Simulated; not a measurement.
**Charge state +1 of Ca_Al in AlN (P6_3mc)**

Aim: the structure, spin and electronic states of Ca_Al in AlN (P6_3mc) with charge +1. The model is a cell of 72 host atoms with 1 Al taken out and 1 Ca put in.

Program: an electronic-structure code. Level of theory: plane-wave PAW DFT, r2SCAN; relaxation and single points of a defect supercell at fixed charge in a uniform background. Results are calculated unless marked as measured.

**1. Starting point**

The cell holds 72 atoms: 35 Al, 36 N and 1 Ca. Cell: a = 9.320 Å, b = 9.320 Å, c = 9.956 Å, α = 90.0°, β = 90.0°, γ = 120.0°. It derives from AlN (space group P6_3mc). Nearest the centre at fractional (0.444, 0.556, 0.500): Ca34 at 0.00 Å, N11 at 1.89 Å, N43 at 1.89 Å, N35 at 1.89 Å, N40 at 1.90 Å, Al9 at 3.07 Å, Al13 at 3.07 Å, Al41 at 3.07 Å. The cell carries charge +1.

As a file:

```xyz
72
Lattice="9.3196 0.0000 0.0000 -4.6598 8.0710 0.0000 0.0000 0.0000 9.9565" Properties=species:S:1:pos:R:3 pbc="T T T"
Al    1.5533    0.8968    2.4852
Al    0.0000    1.7936    4.9743
N     1.5533    0.8968    4.3848
N     0.0000    1.7936    1.8957
Al    1.5533    0.8968    7.4634
Al    0.0000    1.7936    9.9525
N     1.5533    0.8968    9.3631
N     0.0000    1.7936    6.8739
Al    0.0000    3.5871    2.4852
Al   -1.5533    4.4839    4.9743
N     0.0000    3.5871    4.3848
N    -1.5533    4.4839    1.8957
Al    0.0000    3.5871    7.4634
Al   -1.5533    4.4839    9.9525
N     0.0000    3.5871    9.3631
N    -1.5533    4.4839    6.8739
Al   -1.5533    6.2774    2.4852
Al   -3.1065    7.1742    4.9743
N    -1.5533    6.2774    4.3848
N    -3.1065    7.1742    1.8957
Al   -1.5533    6.2774    7.4634
Al   -3.1065    7.1742    9.9525
N    -1.5533    6.2774    9.3631
N    -3.1065    7.1742    6.8739
Al    4.6598    0.8968    2.4852
Al    3.1065    1.7936    4.9743
N     4.6598    0.8968    4.3848
N     3.1065    1.7936    1.8957
Al    4.6598    0.8968    7.4634
Al    3.1065    1.7936    9.9525
N     4.6598    0.8968    9.3631
N     3.1065    1.7936    6.8739
Al    3.1065    3.5871    2.4852
Ca    1.5533    4.4839    4.9743
N     3.1065    3.5871    4.3848
N     1.5533    4.4839    1.8957
Al    3.1065    3.5871    7.4634
Al    1.5533    4.4839    9.9525
N     3.1065    3.5871    9.3631
N     1.5533    4.4839    6.8739
Al    1.5533    6.2774    2.4852
Al    0.0000    7.1742    4.9743
N     1.5533    6.2774    4.3848
N     0.0000    7.1742    1.8957
Al    1.5533    6.2774    7.4634
Al    0.0000    7.1742    9.9525
N     1.5533    6.2774    9.3631
N     0.0000    7.1742    6.8739
Al    7.7663    0.8968    2.4852
Al    6.2130    1.7936    4.9743
N     7.7663    0.8968    4.3848
N     6.2130    1.7936    1.8957
Al    7.7663    0.8968    7.4634
Al    6.2130    1.7936    9.9525
N     7.7663    0.8968    9.3631
N     6.2130    1.7936    6.8739
Al    6.2130    3.5871    2.4852
Al    4.6598    4.4839    4.9743
N     6.2130    3.5871    4.3848
N     4.6598    4.4839    1.8957
Al    6.2130    3.5871    7.4634
Al    4.6598    4.4839    9.9525
N     6.2130    3.5871    9.3631
N     4.6598    4.4839    6.8739
Al    4.6598    6.2774    2.4852
Al    3.1065    7.1742    4.9743
N     4.6598    6.2774    4.3848
N     3.1065    7.1742    1.8957
Al    4.6598    6.2774    7.4634
Al    3.1065    7.1742    9.9525
N     4.6598    6.2774    9.3631
N     3.1065    7.1742    6.8739
```

Screening for the image-charge correction: ε∞ = (4.49, 4.49, 4.72), ε0 = (8.15, 8.15, 9.65), computed on the host (DFPT, PBEsol, on the r2SCAN cell), and a cell off the functional's own equilibrium shifts the ionic part.

The cell's shortest repeat is 9.3 Å.

**2. Relaxation, r2SCAN**

Each atom starts 0.05 Å or so off its site in a random direction: a symmetric start keeps its symmetry, and would miss off-centre moves and Jahn–Teller distortions. Forces are taken at one point at (¼, ¼, ¼). The cell holds 1 electron fewer than the neutral one, with a uniform background that keeps it neutral on the whole.

qp1.relax/input.yaml

```yaml
crystal:
  lattice:
    - [3.10652185, 3.0e-08, 0.0]
    - [-1.55326095, 2.69032682, 0.0]
    - [0.0, 0.0, 4.97823886]
  atoms:
    - { symbol: Al, position: [0.66666667, 0.33333333, 0.49920333] }
    - { symbol: Al, position: [0.33333333, 0.66666667, 0.99920333] }
    - { symbol: "N", position: [0.66666667, 0.33333333, 0.88079667] }
    - { symbol: "N", position: [0.33333333, 0.66666667, 0.38079667] }
  supercell: [3, 3, 2]
  defects: [{ substitution: { at: 33, symbol: Ca } }]
total_charge: 1
basis:
  ecutwfc: 500
  xc_grid: 2
hamiltonian:
  xc: r2scan
  pseudopotentials: { kind: paw, paw: { folder: soft_1 } }
kpoints:
  mp_grid: { grid: [1, 1, 1], shift: [0.25, 0.25, 0.25] }
scf:
  occupations: { method: fixed }
  max_iter: 80
output:
  forces: true
  charged_corrections: { epsilon: [4.49, 4.49, 4.72], static_epsilon: [8.15, 8.15, 9.65] }
relax:
  f_tol: 0.02
  max_steps: 80
  random_displacement: { amplitude: 0.05, seed: 9862 }
checkpoint:
  write: "../qp1.relax.run"
  compress: false
  write_wavefunctions: true
  write_every: 100000
```

Run with:

```bash
dft run input.yaml --threads 4 --pin off --max-ram 7536MiB --backend cpu --events-out ev --progress --plain --runs-dir out
```

Numbers of over 12 decimals in the logs are rounded to 6 here.

The program printed:

```text
[... repeated set-up lines and file paths are left out, and long positions are rounded to six places ...]
Engine: dft, x86_64-unknown-linux-gnu
Pseudopotentials: kind: paw
Pseudopotential: Al, paw, valence charge 3, recommended cutoff 500 eV (meta_gga), soft_1/Al.paw
Pseudopotential: N, paw, valence charge 5, recommended cutoff 500 eV (meta_gga), soft_1/N.paw
Pseudopotential: Ca, paw, valence charge 10, recommended cutoff 500 eV (meta_gga), soft_1/Ca.paw
Functional definition: r2SCAN
  parameter k0 = 0.174
  parameter k1 = 0.065
  parameter a1 = 4.9479
  exchange = r2scan_x(k0 = k0, k1 = k1, a1 = a1)
  correlation = r2scan_c
Crystal: 72 atoms, lattice volume = 748.907 Å³
Basis set: ecut = 500 eV, 18913 PW (Γ), exchange–correlation on 144×144×150 points (8 copies of the dense FFT grid, shifted against one another)
Bands: 219, of which v1, the nominal top of the filled ones, is band 147 counted from 1 (146 counted from 0)
Symmetry: 1 space group operations
k-points: 1
Non-local potential: Al, projectors of the file, l = 0: 2, l = 1: 2, l = 2: 1
Non-local potential: N, projectors of the file, l = 0: 2, l = 1: 2, l = 2: 1
Non-local potential: Ca, projectors of the file, l = 0: 3, l = 1: 2, l = 2: 2
PAW form: soft (Blöchl's): semilocal exchange-correlation on the pseudo side does not see the compensation charge
PAW frozen core: Al, regenerated for the run's functional (the file was generated under x = pbe(κ = 0.804, μ = 0.219515), c = pbe(β = 0.066725))
PAW frozen core: N, regenerated for the run's functional (the file was generated under x = pbe(κ = 0.804, μ = 0.219515), c = pbe(β = 0.066725))
PAW frozen core: Ca, regenerated for the run's functional (the file was generated under x = pbe(κ = 0.804, μ = 0.219515), c = pbe(β = 0.066725))
PAW one-centre angular grid: Al, 302 points (default); XC on 160 Gauss nodes
PAW one-centre angular grid: N, 302 points (default); XC on 160 Gauss nodes
PAW one-centre angular grid: Ca, 302 points (default); XC on 160 Gauss nodes
Initial density: superposition of atomic densities (chi_scale 0.1, normalization cell, long waves kept (reshape's long-wave potential 0.29 eV rms))
Initial wavefunctions: pseudopotential atomic-orbital guess
Functional: x = r2scan, c = r2scan; τ floored in thin density (d = 2e-4 eV/Å³)
SCF iter   1: F=—  HF=-34751.140113 eV  |F-HF|=—  |Δ(HF+E_count)|=         —  Δρ=1.38e-1  dr2=2.01e2  dr2_τ=1.97e1  ethr=3.10e-3  ⟨swp⟩=8.0  Hψ=727  notcnv=0  defer=66
preconditioner: auto → Resta (q_TF=auto, 2.335 Å⁻¹)  ε∞=3.3  [insulator: Δε(μ)=0.138 eV  Ē_g=15.015 eV  n_scr=156 (ndim 8)  ℏωp=22.9 eV  f_vac=0.000  ε∞_Penn≈3.3]
SCF iter   2: F=—  HF=-34700.676176 eV  |F-HF|=—  |Δ(HF+E_count)|=    5.05e1  Δρ=5.09e-2  dr2=1.65e1  dr2_τ=4.10e0  ethr=3.10e-3  ⟨swp⟩=6.0  Hψ=396  notcnv=0  defer=70
SCF iter   3: F=—  HF=-34704.727022 eV  |F-HF|=—  |Δ(HF+E_count)|=    4.05e0  Δρ=4.07e-2  dr2=1.58e1  dr2_τ=9.99e-1  ethr=3.10e-3  ⟨swp⟩=2.0  Hψ=343  notcnv=0  defer=70
SCF iter   4: F=—  HF=-34705.693319 eV  |F-HF|=—  |Δ(HF+E_count)|=   9.66e-1  Δρ=2.99e-2  dr2=8.64e0  dr2_τ=8.86e-1  ethr=3.10e-3  ⟨swp⟩=7.0  Hψ=313  notcnv=0  defer=69
SCF iter   5: F=—  HF=-34705.081948 eV  |F-HF|=—  |Δ(HF+E_count)|=   6.11e-1  Δρ=2.88e-2  dr2=9.65e0  dr2_τ=3.24e-1  ethr=2.94e-3  ⟨swp⟩=2.0  Hψ=230  notcnv=0  defer=69
SCF iter   6: F=—  HF=-34704.752650 eV  |F-HF|=—  |Δ(HF+E_count)|=   3.29e-1  Δρ=2.25e-2  dr2=6.23e0  dr2_τ=2.92e-1  ethr=2.94e-3  ⟨swp⟩=2.0  Hψ=155  notcnv=0  defer=68
SCF iter   7: F=—  HF=-34704.272842 eV  |F-HF|=—  |Δ(HF+E_count)|=   4.80e-1  Δρ=1.56e-2  dr2=3.14e0  dr2_τ=6.89e-2  ethr=2.12e-3  ⟨swp⟩=4.0  Hψ=158  notcnv=0  defer=70
SCF iter   8: F=—  HF=-34704.148343 eV  |F-HF|=—  |Δ(HF+E_count)|=   1.24e-1  Δρ=1.30e-2  dr2=2.32e0  dr2_τ=4.99e-2  ethr=1.07e-3  ⟨swp⟩=1.0  Hψ=151  notcnv=0  defer=69
SCF iter   9: F=—  HF=-34704.104697 eV  |F-HF|=—  |Δ(HF+E_count)|=   4.36e-2  Δρ=1.30e-2  dr2=2.11e0  dr2_τ=6.13e-2  ethr=7.91e-4  ⟨swp⟩=1.0  Hψ=151  notcnv=0  defer=68
[...]
SCF iter  71: F=—  HF=-34703.906396 eV  |F-HF|=—  |Δ(HF+E_count)|=   8.55e-4  Δρ=1.30e-2  dr2=1.46e0  dr2_τ=5.45e-2  ethr=2.18e-8  ⟨swp⟩=2.0  Hψ=298  notcnv=0  defer=70  recentre
[...]
SCF iter  74: F=—  HF=-34703.905543 eV  |F-HF|=—  |Δ(HF+E_count)|=   7.07e-7  Δρ=1.10e-4  dr2=1.03e-4  dr2_τ=3.84e-6  ethr=2.18e-8  ⟨swp⟩=1.0  Hψ=151  notcnv=0  defer=70
SCF iter  75: F=—  HF=-34703.905542 eV  |F-HF|=—  |Δ(HF+E_count)|=   7.42e-7  Δρ=1.04e-4  dr2=9.27e-5  dr2_τ=3.47e-6  ethr=2.18e-8  ⟨swp⟩=1.0  Hψ=151  notcnv=0  defer=70
SCF iter  76: F=—  HF=-34703.905544 eV  |F-HF|=—  |Δ(HF+E_count)|=   1.74e-6  Δρ=1.17e-4  dr2=1.18e-4  dr2_τ=4.42e-6  ethr=2.18e-8  ⟨swp⟩=1.0  Hψ=151  notcnv=0  defer=70
SCF iter  77: F=—  HF=-34703.905543 eV  |F-HF|=—  |Δ(HF+E_count)|=   8.28e-7  Δρ=1.12e-4  dr2=1.07e-4  dr2_τ=4.00e-6  ethr=2.18e-8  ⟨swp⟩=1.0  Hψ=151  notcnv=0  defer=70
SCF iter  78: F=—  HF=-34703.905542 eV  |F-HF|=—  |Δ(HF+E_count)|=   5.08e-7  Δρ=1.06e-4  dr2=9.45e-5  dr2_τ=3.58e-6  ethr=2.18e-8  ⟨swp⟩=1.0  Hψ=374  notcnv=0
SCF iter  79: F=—  HF=-34703.906371 eV  |F-HF|=—  |Δ(HF+E_count)|=   8.29e-4  Δρ=1.30e-2  dr2=1.45e0  dr2_τ=5.42e-2  ethr=2.18e-8  ⟨swp⟩=1.0  Hψ=521  notcnv=0  recentre
SCF iter  80: F=—  HF=-34703.905543 eV  |F-HF|=—  |Δ(HF+E_count)|=   8.28e-4  Δρ=1.13e-4  dr2=1.12e-4  dr2_τ=4.17e-6  ethr=2.18e-8  ⟨swp⟩=1.0  Hψ=521  notcnv=0
Error: did not converge after 80 iterations: dr2 = 1.12e-4 (threshold 1.00e-5), under the density mixer `msr1`, which `scf.mixing.algorithm: auto` chose by the deck's other keys (type `scf.mixing.algorithm: msr1` to keep it); [...]
```

Elapsed: 100 s, on 4 threads of Intel Xeon Platinum 8259CL at 2.50GHz (Skylake/Cascade Lake), shared host; peak memory 1.6 GiB.

Residual by cycle:

cycle, log10 residual and a bar from the least value:
```
        1        2.3 ##############################
        8        0.4 #####################
       15       -0.4 ##################
       23       -0.7 ################
       30       -1.5 ############
       37        0.1 ####################
       44       -2.6 #######
       51       -4.1 
       58       -3.8 ##
       66       -4.2 
       73       -4.0 #
       80       -3.9 #
```

No converged result was reached; the numbers in the log don't describe the system.

After 80 cycles the residual stands at 1.1e-4, against 0.0063 at cycle 41 and a least value of 6.4e-5. The cap of 80 cycles in the input ended the loop.

The program's message: “Error: did not converge after 80 iterations: dr2 = 1.12e-4 (threshold 1.00e-5), under the density mixer `msr1`, which `scf.mixing.algorithm: auto` chose by the deck's other keys (type `scf.mixing.algo …”

**3. Relaxing the atoms**

Random displacements of about 0.05 Å break the site symmetry at the start, so that the relaxation can reach a distorted minimum if there is one. Forces are taken at one point at (¼, ¼, ¼). The cell holds 1 electron fewer than the neutral one, with a uniform background that keeps it neutral on the whole.

The mend: a small smearing, so that levels that cross can share an electron.

qp1.relax_smeared/input.yaml, as its differences from qp1.relax/input.yaml of step 2:

```diff
@@ -22,3 +22,3 @@
 scf:
-  occupations: { method: fixed }
+  occupations: { method: fermi_dirac, width: 0.01 }
   max_iter: 80
@@ -32,3 +32,3 @@
 checkpoint:
-  write: "../qp1.relax.run"
+  write: "../qp1.relax_smeared.run"
   compress: false
```

The program printed:

```text
[...]
Crystal: 72 atoms, lattice volume = 748.907 Å³
Basis set: ecut = 500 eV, 18913 PW (Γ), exchange–correlation on 144×144×150 points (8 copies of the dense FFT grid, shifted against one another)
Bands: 219, of which v1, the nominal top of the filled ones, is band 147 counted from 1 (146 counted from 0)
Symmetry: 1 space group operations
k-points: 1
[...]
SCF iter   1: F=—  HF=-34751.147814 eV  |F-HF|=—  |Δ(HF+E_count)|=         —  Δρ=1.38e-1  dr2=2.01e2  dr2_τ=1.97e1  ethr=3.10e-3  ⟨swp⟩=11.0  Hψ=1109  notcnv=0  defer=54
[...]
SCF iter  24: F=-34703.920684 eV  HF=-34703.920691 eV  |F-HF|=6.48e-6  |Δ(HF+E_count)|=   4.58e-6  Δρ=2.44e-5  dr2=7.33e-6  dr2_τ=3.37e-7  ethr=3.40e-9  ⟨swp⟩=2.0  Hψ=524  notcnv=0
SCF 1 converged in 24 iterations: F = -34703.920684 eV  dr2 = 7.33e-6
[...]
relax step   1: F+E_penalty+E_count = -34703.92068408 eV  Δ(F+E_penalty+E_count) = +0.000e0 eV  max|allowed force component| = 8.097e0 eV/Å  Δτ_max = 0.0000 Å  (24 SCF iters, dr2 threshold 1.00e-5 eV, accepted)
[... the SCF cycles and remarks between the steps are left out from here to the last step ...]
relax step   2: F+E_penalty+E_count = -34708.46995751 eV  Δ(F+E_penalty+E_count) = -4.549e0 eV  max|allowed force component| = 3.562e0 eV/Å  Δτ_max = 0.1882 Å  (15 SCF iters, dr2 threshold 1.00e-4 eV, accepted)
relax step   3: F+E_penalty+E_count = -34709.92864665 eV  Δ(F+E_penalty+E_count) = -1.459e0 eV  max|allowed force component| = 2.481e-1 eV/Å  Δτ_max = 0.1867 Å  (14 SCF iters, dr2 threshold 1.00e-4 eV, accepted)
relax step   4: F+E_penalty+E_count = -34709.94952695 eV  Δ(F+E_penalty+E_count) = -2.088e-2 eV  max|allowed force component| = 1.015e-1 eV/Å  Δτ_max = 0.0188 Å  (13 SCF iters, dr2 threshold 3.85e-6 eV, accepted)
relax step   5: F+E_penalty+E_count = -34709.95760915 eV  Δ(F+E_penalty+E_count) = -8.082e-3 eV  max|allowed force component| = 1.215e-1 eV/Å  Δτ_max = 0.0555 Å  (14 SCF iters, dr2 threshold 6.44e-7 eV, accepted)
relax step   6: F+E_penalty+E_count = -34709.96066351 eV  Δ(F+E_penalty+E_count) = -3.054e-3 eV  max|allowed force component| = 4.217e-2 eV/Å  Δτ_max = 0.0200 Å  (13 SCF iters, dr2 threshold 2.47e-6 eV, accepted)
relax step   7: F+E_penalty+E_count = -34709.96047411 eV  Δ(F+E_penalty+E_count) = +1.894e-4 eV  max|allowed force component| = 4.186e-2 eV/Å  Δτ_max = 0.0101 Å  (14 SCF iters, rejected (line search))
relax step   8: F+E_penalty+E_count = -34709.96066419 eV  Δ(F+E_penalty+E_count) = -6.796e-7 eV  max|allowed force component| = 4.225e-2 eV/Å  Δτ_max = 0.0000 Å  (13 SCF iters, accepted)
relax step   9: F+E_penalty+E_count = -34709.96046434 eV  Δ(F+E_penalty+E_count) = +1.998e-4 eV  max|allowed force component| = 4.285e-2 eV/Å  Δτ_max = 0.0102 Å  (14 SCF iters, rejected (line search))
relax step  10: F+E_penalty+E_count = -34709.96077999 eV  Δ(F+E_penalty+E_count) = -1.158e-4 eV  max|allowed force component| = 4.417e-2 eV/Å  Δτ_max = 0.0051 Å  (14 SCF iters, accepted)
relax step  11: F+E_penalty+E_count = -34709.96112545 eV  Δ(F+E_penalty+E_count) = -3.455e-4 eV  max|allowed force component| = 7.278e-3 eV/Å  Δτ_max = 0.0067 Å  (10 SCF iters, dr2 threshold 1.95e-6 eV, accepted)
iter 1 solved again at ethr=2.57e-10 eV; its pass at ethr=3.10e-3 eV (dr2=7.54e-7 eV) is discarded
[...]
SCF iter   6: F=-34709.961126 eV  HF=-34709.961126 eV  |F-HF|=6.77e-10  |Δ(HF+E_count)|=   3.02e-9  Δρ=4.19e-7  dr2=1.58e-9  dr2_τ=6.93e-11  ethr=3.40e-11  ⟨swp⟩=2.0  Hψ=381  notcnv=0
SCF 12 converged in 6 iterations: F = -34709.961126 eV  dr2 = 1.58e-9
relax step  12: F+E_penalty+E_count = -34709.96112613 eV  Δ(F+E_penalty+E_count) = -6.725e-7 eV  max|allowed force component| = 7.171e-3 eV/Å  Δτ_max = 0.0000 Å  (6 SCF iters, accepted)
NSCF: frozen V_eff on 1 k-points
the band table was solved once a step of the walk had ended and its energy, with any forces and stress, was formed, with the checks that follow a solve (1027 applications of the Hamiltonian). They found nothing against the state; [...]
[...]
SCF iter   2: F=-34709.961126 eV  HF=-34709.961126 eV  |F-HF|=4.20e-8  |Δ(HF+E_count)|=  7.42e-10  Δρ=1.78e-6  dr2=4.72e-8  dr2_τ=1.53e-9  ethr=1.00e-12  ⟨swp⟩=2.0  Hψ=370  notcnv=0
SCF 13 converged in 2 iterations: F = -34709.961126 eV  dr2 = 4.72e-8
[...]
SCF converged after 2 iterations
Free energy (F): -34709.961126 eV
[...]
Internal energy: -34709.944503 eV  (E = F + TS)
E sigma→0 (E₀):  -34709.952814 eV
Entropy (-TS):   -0.016623 eV (-0.231 meV/atom)
Fermi energy:    7.064607 eV
[...]
--- Forces (eV/Å), atoms counted from 1 ---
  atom   1  Al    -0.00045101    -0.00042695     0.00029588
  atom   2  Al     0.00337075     0.00205183     0.00464912
  [... 6 atoms left out ...]
  atom   9  Al    -0.00577402    -0.00493356    -0.00055065
  [... 1 atom left out ...]
  atom  11  N     -0.00055433     0.00507591     0.00032160
  [... 1 atom left out ...]
  atom  13  Al     0.00213138    -0.00110394    -0.00535748
  [... 20 atoms left out ...]
  atom  34  Ca     0.00337835    -0.00132915     0.00670617
  atom  35  N      0.00139365     0.00163523    -0.00014107
  [... 1 atom left out ...]
  atom  37  Al    -0.00245081     0.00057318    -0.00430984
  [... 2 atoms left out ...]
  atom  40  N      0.00166160    -0.00151910     0.00626944
  atom  41  Al     0.00051142     0.00714185    -0.00355876
  [... 1 atom left out ...]
  atom  43  N     -0.00379866    -0.00400956     0.00007059
  [... 1 atom left out ...]
  atom  45  Al     0.00072818    -0.00047296    -0.00486985
  [... 27 atoms left out ...]
  max |Σ_I F_I| component: 2.97e-2 eV/Å
--- Charged-cell corrections in eV (Makov–Payne, q = +1.000 e, ε = [8.150, 8.150, 9.650]) ---
  F (periodic)     = -34709.961126  (uncorrected; the corrections below are reported, never added to it)
  E_corr1          = +0.262777  (monopole, q²α_M/2ε̄L, of the cell on which ε is isotropic)
  F Makov-Payne    = -34709.698349  (F + E_corr1; no measured alignment; for a localised charge, not one spread in a band: unchecked)
  no potential alignment in this run, which stands beside a crystal: run the host's input off dft write-host-input, and read the two finished runs by dft place-levels (neither reads a slab, a wire or a sheet, whose cell leaves a vacuum)
--- Band table (eV) ---
[...]
--- Relaxed structure (12 steps of the walk, 10 accepted, 0 SCFs on fresh bases) ---
  F+E_penalty+E_count = -34709.96112613 eV   max|allowed force component| = 7.171e-3 eV/Å
  atoms:
    - { symbol: Al, position: [0.222593, 0.111045, 0.248934] }
    - { symbol: Al, position: [0.106711, 0.217710, 0.502123] }
    [... 6 atoms left out ...]
    - { symbol: Al, position: [0.215403, 0.440859, 0.243198] }
    [... 1 atom left out ...]
    - { symbol: N, position: [0.185545, 0.427777, 0.430600] }
    [... 1 atom left out ...]
    - { symbol: Al, position: [0.221663, 0.444265, 0.755137] }
    [... 20 atoms left out ...]
    - { symbol: Ca, position: [0.448241, 0.552646, 0.485527] }
    - { symbol: N, position: [0.578527, 0.422022, 0.429659] }
    [... 1 atom left out ...]
    - { symbol: Al, position: [0.557026, 0.443760, 0.756204] }
    [... 2 atoms left out ...]
    - { symbol: N, position: [0.445576, 0.555401, 0.712617] }
    - { symbol: Al, position: [0.559891, 0.785652, 0.243212] }
    [... 1 atom left out ...]
    - { symbol: N, position: [0.573251, 0.815621, 0.430682] }
    [... 1 atom left out ...]
    - { symbol: Al, position: [0.556673, 0.779251, 0.755166] }
    [... 27 atoms left out ...]
```

Run time: 4.8 min. Hardware: 4 threads; peak memory 1.7 GiB; 18 min of CPU time.

Relaxation path:

```
step  energy less that of the first step (eV)  largest force component (eV/Å)
   1                                   0.0000                          8.0970
   2                                  -4.5493                          3.5621
   3                                  -6.0080                          0.2481
   4                                  -6.0288                          0.1015
   5                                  -6.0369                          0.1215
   6                                  -6.0400                          0.0422
   7                                  -6.0398                          0.0419
   8                                  -6.0400                          0.0422
   9                                  -6.0398                          0.0428
  10                                  -6.0401                          0.0442
  11                                  -6.0404                          0.0073
  12                                  -6.0404                          0.0072
```

Relaxation steps 7, 9 were tried and not accepted.

The atoms that moved most (Å, from the sites as typed, ahead of the random displacement, the mean shift of all atoms taken out):

```
atom      dx      dy      dz  length
 N35   0.312  -0.182  -0.108   0.377
 N43  -0.018   0.305  -0.098   0.320
 N11  -0.271  -0.135  -0.099   0.318
 N40   0.005  -0.002   0.220   0.220
Ca34   0.042  -0.024  -0.141   0.150
Al33   0.068  -0.037  -0.086   0.116
 N36   0.010  -0.005   0.090   0.091
Al41  -0.003   0.063  -0.065   0.090
```

The largest force component ends at 0.0072 eV/Å, within the tolerance of 0.02 eV/Å. The energy fell by 6.04 eV, counted from the randomly displaced start.

Neighbours of Ca34 at the end:

```
atom  distance (Å)
 N35         2.178
 N11         2.190
 N43         2.192
 N40         2.261
 N36         2.847
Al33         3.040
 Al9         3.059
Al41         3.059
```

(Part 1 of 2 ends here.)

[Logs are printed without paths, hosts, clocks, repeated set-up lines and the standing remarks that a program may print on its own settings, such as how far it seeks lower states.]

[Hosts, paths, dates, database ids (printed as entryN), source tags and the programs' standing remarks are cut or masked in the printed files.]

[A defect's name tells the site on which it was built; relaxed atoms can leave that site.]

[For some hosts the program warned that the k-mesh of the response run may be too coarse for force constants and the static dielectric constant; such warnings are not shown here.]
